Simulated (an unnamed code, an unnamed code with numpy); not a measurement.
# Ca2Si: photoexcited carriers and the lattice, part 2 of 2

Wanted: the softening of Ca2Si under strong photoexcitation. The cell was relaxed beforehand at this level; its volume lies 6.9 % under that of the starting entry.

unnamed code; DFT LDA, scalar-relativistic, plane waves, PAW.

So far. Step 3 (Self-consistent run, excited electrons 0 e/cell): At this level the gap is 0.40 eV on the k-mesh of the self-consistent run, which can miss the band edges. The relaxed cell has a = 7.002 Å (conventional setting).

### 7. Self-consistent run, excited carriers

Contents of input.yaml:

```yaml
crystal:
  lattice:
    - [0.0, 3.5012253183, 3.5012253183]
    - [3.5012253183, 0.0, 3.5012253183]
    - [3.5012253183, 3.5012253183, 0.0]
  atoms:
    - { symbol: Ca, position: [0.75, 0.75, 0.75] }
    - { symbol: Ca, position: [0.25, 0.25, 0.25] }
    - { symbol: Si, position: [0.0, 0.0, 0.0] }
kpoints:
  mp_grid: { grid: [8, 8, 8] }
hamiltonian:
  xc: lda
scf:
  occupations: { method: fermi_dirac, width: 0.05, conduction_electrons: 0.12 }
  n_extra_bands: 9
output:
  forces: true
  stress: true
  eigenvalues: true
  populations: true
```

On the command line:

```bash
> dft run input.yaml --threads 4 --pin off --max-ram 8192MiB --backend cpu --events-out ev --progress --plain --runs-dir out
```

Numbers of over 12 decimals in the logs are rounded to 6 here.

The log of the run:

```text
[...]
Crystal: 3 atoms, lattice volume = 85.840 Å³
Basis set: ecut = 420 eV, 1687 PW (Γ)
Bands: 22, of which v1, the nominal top of the filled ones, is band 12 counted from 1 (11 counted from 0)
Symmetry: 48 space group operations
[...]
k-points: 29 of 512
[...]
k-point 2: bands = [... 8 lower, -0.9527, 4.0255, 5.0950, 5.0950, 7.3926, 7.3926, 8.5810, 9.4952, ... 6 higher]
  k-point 28: bands = [... 8 lower, -0.3074, 4.1571, 4.1571, 5.1145, 6.4604, 7.9971, 7.9971, 8.9028, ... 6 higher]
--- Löwdin populations: 3 sites ---
  site symbol       q [e]
     0     Ca      8.5873
     1     Ca      8.5873
     2     Si      6.1345
  spilling = 0.028789 (of n_electrons = 24.000000)
[key lines of the parts left out:]
SCF converged after 7 iterations
Free energy (F): -4155.263441 eV
Fermi energy:    5.816798 (holes 5.447994, electrons 6.185602) eV
P = ⅓ Tr σ = -0.2253 GPa (-2.253 kbar)
```

Wall time 0.88 s (4 threads of Arm Neoverse V2, shared host); peak memory 0.34 GiB; 3 s of CPU time.

### 8. Phonons, excited electrons 0.12 e/cell

input.yaml, as its differences from that of step 7:

```diff
@@ -17,5 +17,5 @@
 output:
-  forces: true
-  stress: true
   eigenvalues: true
-  populations: true
+phonons:
+  method: fd
+  supercell: [1, 1, 1]
```

The log of the run:

```text
[...]
Crystal: 3 atoms, lattice volume = 85.840 Å³
Basis set: ecut = 420 eV, 1687 PW (Γ)
Bands: 22, of which v1, the nominal top of the filled ones, is band 12 counted from 1 (11 counted from 0)
Symmetry: 48 space group operations
k-points: 29 of 512
[...]
SCF iter   1: F=—  HF=-4155.578637 eV  |F-HF|=—  |Δ(HF+E_count)|=         —  Δρ=2.24e-2  dr2=1.03e0  ethr=3.10e-3  ⟨swp⟩=7.8  Hψ=4011  notcnv=0  defer=5
[...]
k-point 2: bands = [... 8 lower, -0.9527, 4.0255, 5.0950, 5.0950, 7.3927, 7.3927, 8.5810, 9.4953, ... 6 higher]
  k-point 28: bands = [... 8 lower, -0.3074, 4.1571, 4.1571, 5.1144, 6.4605, 7.9972, 7.9972, 8.9028, ... 6 higher]
[...]
ASR residual: 5.658e-5 → 0.000e0 eV/Å²; symmetrization residual: 9.959e-5 eV/Å²
  largest component of a force at the reference: 6.5e-17 eV/Å
  ASR residual per site (eV/Å²): 5.66e-5 5.66e-5 7.16e-7
  Γ frequencies (cm⁻¹): 0.00 0.00 0.00 192.55 192.55 192.55 232.75 232.75 232.75
[...]
[key lines of the parts left out:]
SCF converged after 9 iterations
Free energy (F): -4155.263441 eV
Fermi energy:    5.816804 (holes 5.447984, electrons 6.185624) eV
```

Wall time 5.3 s (4 threads); peak memory 0.45 GiB.

### 9. Self-consistent run, excited carriers

input.yaml, the sections that differ from step 8:

```yaml
scf:
  occupations: { method: fermi_dirac, width: 0.05, conduction_electrons: 0.3 }
  n_extra_bands: 9
output:
  forces: true
  stress: true
  eigenvalues: true
  populations: true
# crystal, kpoints, hamiltonian: as in step 8
# phonons: removed
```

The log of the run:

```text
[...]
Crystal: 3 atoms, lattice volume = 85.840 Å³
Basis set: ecut = 420 eV, 1687 PW (Γ)
Bands: 22, of which v1, the nominal top of the filled ones, is band 12 counted from 1 (11 counted from 0)
Symmetry: 48 space group operations
[...]
k-points: 29 of 512
[...]
k-point 2: bands = [... 8 lower, -1.0349, 3.9857, 5.0397, 5.0397, 7.3920, 7.3920, 8.5517, 9.4907, ... 6 higher]
  k-point 28: bands = [... 8 lower, -0.4036, 4.1139, 4.1139, 5.0751, 6.4482, 7.9893, 7.9893, 8.9074, ... 6 higher]
--- Löwdin populations: 3 sites ---
  site symbol       q [e]
     0     Ca      8.5776
     1     Ca      8.5776
     2     Si      6.0243
  spilling = 0.034189 (of n_electrons = 24.000000)
[key lines of the parts left out:]
SCF converged after 7 iterations
Free energy (F): -4155.096882 eV
Fermi energy:    5.866748 (holes 5.327892, electrons 6.405603) eV
P = ⅓ Tr σ = -0.5169 GPa (-5.169 kbar)
```

It took 0.88 s on 4 threads; peak memory 0.34 GiB; 3 s of CPU time.

### 10. Phonons, excited electrons 0.3 e/cell

input.yaml, as its differences from that of step 9:

```diff
@@ -17,5 +17,5 @@
 output:
-  forces: true
-  stress: true
   eigenvalues: true
-  populations: true
+phonons:
+  method: fd
+  supercell: [1, 1, 1]
```

The log of the run:

```text
[...]
Crystal: 3 atoms, lattice volume = 85.840 Å³
Basis set: ecut = 420 eV, 1687 PW (Γ)
Bands: 22, of which v1, the nominal top of the filled ones, is band 12 counted from 1 (11 counted from 0)
Symmetry: 48 space group operations
k-points: 29 of 512
[...]
SCF iter   1: F=—  HF=-4155.340527 eV  |F-HF|=—  |Δ(HF+E_count)|=         —  Δρ=2.05e-2  dr2=7.83e-1  ethr=3.10e-3  ⟨swp⟩=7.8  Hψ=4011  notcnv=0  defer=5
[...]
k-point 2: bands = [... 8 lower, -1.0349, 3.9857, 5.0397, 5.0397, 7.3920, 7.3920, 8.5517, 9.4907, ... 6 higher]
  k-point 28: bands = [... 8 lower, -0.4036, 4.1139, 4.1139, 5.0752, 6.4482, 7.9893, 7.9893, 8.9074, ... 6 higher]
[...]
ASR residual: 1.153e-4 → 0.000e0 eV/Å²; symmetrization residual: 1.451e-4 eV/Å²
  largest component of a force at the reference: 2.3e-17 eV/Å
  ASR residual per site (eV/Å²): 2.64e-5 2.64e-5 1.15e-4
  Γ frequencies (cm⁻¹): 0.00 0.00 0.00 188.73 188.73 188.73 236.68 236.68 236.68
[...]
[key lines of the parts left out:]
SCF converged after 9 iterations
Free energy (F): -4155.096882 eV
Fermi energy:    5.866762 (holes 5.327906, electrons 6.405618) eV
```

Elapsed: 5.3 s, on 4 threads; peak memory 0.45 GiB; 20 s of CPU time.

### 11. The series

This step: DFT LDA, scalar-relativistic, plane waves, PAW (unnamed code with numpy post-processing).

At the cell of the ground state; adiabatic phonons, no LO-TO term. Series, by row:

```
x electrons a cell held in the conduction bands (e/cell)  carriers (cm^-3)  pressure change (GPa)  gap between the band sets (eV)  Fermi level - valence top (eV)  largest force component (eV/Å)  highest Γ mode (cm⁻¹)  lowest optical Γ mode (cm⁻¹)  lowest mode off Γ (cm⁻¹)
                                                       0                 0                 -0.002                          0.4014                               -                               0                  228.4                         195.3                         -
                                                    0.03           3.49e20                 -0.062                          0.4141                               -                               0                  229.8                         194.5                         -
                                                    0.12           1.40e21                 -0.227                          0.4516                               -                               0                  232.8                         192.6                         -
                                                     0.3           3.49e21                 -0.519                           0.526                               -                               0                  236.7                         188.7                         -
```

Table of frequency by x electrons a cell held in the conduction bands:

```csv
x electrons a cell held in the conduction bands (e/cell),highest Γ mode (cm⁻¹),lowest optical Γ mode (cm⁻¹)
0.000,228,195
0.030,230,194
0.120,233,193
0.300,237,189
```

### 12. Results

| Quantity | Value |
| --- | --- |
| x electrons a cell held in the conduction bands (e/cell), first and last | 0 and 0.3 |
| carriers (cm^-3), first and last | 0 and 3.49e21 |
| pressure change (GPa), first and last | -0.002 and -0.519 |
| gap between the band sets (eV), first and last | 0.4014 and 0.526 |
| highest Γ mode (cm⁻¹), first and last | 228.4 and 236.7 |
| lowest optical Γ mode (cm⁻¹), first and last | 195.3 and 188.7 |

**Reading.** With 0.3 excited electrons a cell the highest zone-centre frequency rises by 3.6 %. The highest zone-centre frequency goes from 228 to 237 cm⁻¹ at the last point. At the last point the carriers lower the mean pressure on the clamped cell by 0.5 GPa. Frequencies are ranked by size, not followed by pattern, so where modes cross a single mode can soften far more than these figures show. In the members of the series only the zone centre was solved for the phonons. The ions stay at their ground-state places. The gap column is the Kohn–Sham value and leaves out the change in screened exchange among the carriers. Electrons and holes keep separate Fermi levels, as after a light pulse and before recombination.

[Launcher and loader lines and one remark on files are left out of these logs.]

[Logs are printed without paths, hosts, clocks, repeated set-up lines and the standing remarks that a program may print on its own settings, such as how far it seeks lower states.]

[Hosts, paths, dates, database ids (printed as entryN), source tags and the programs' standing remarks are cut or masked in the printed files.]
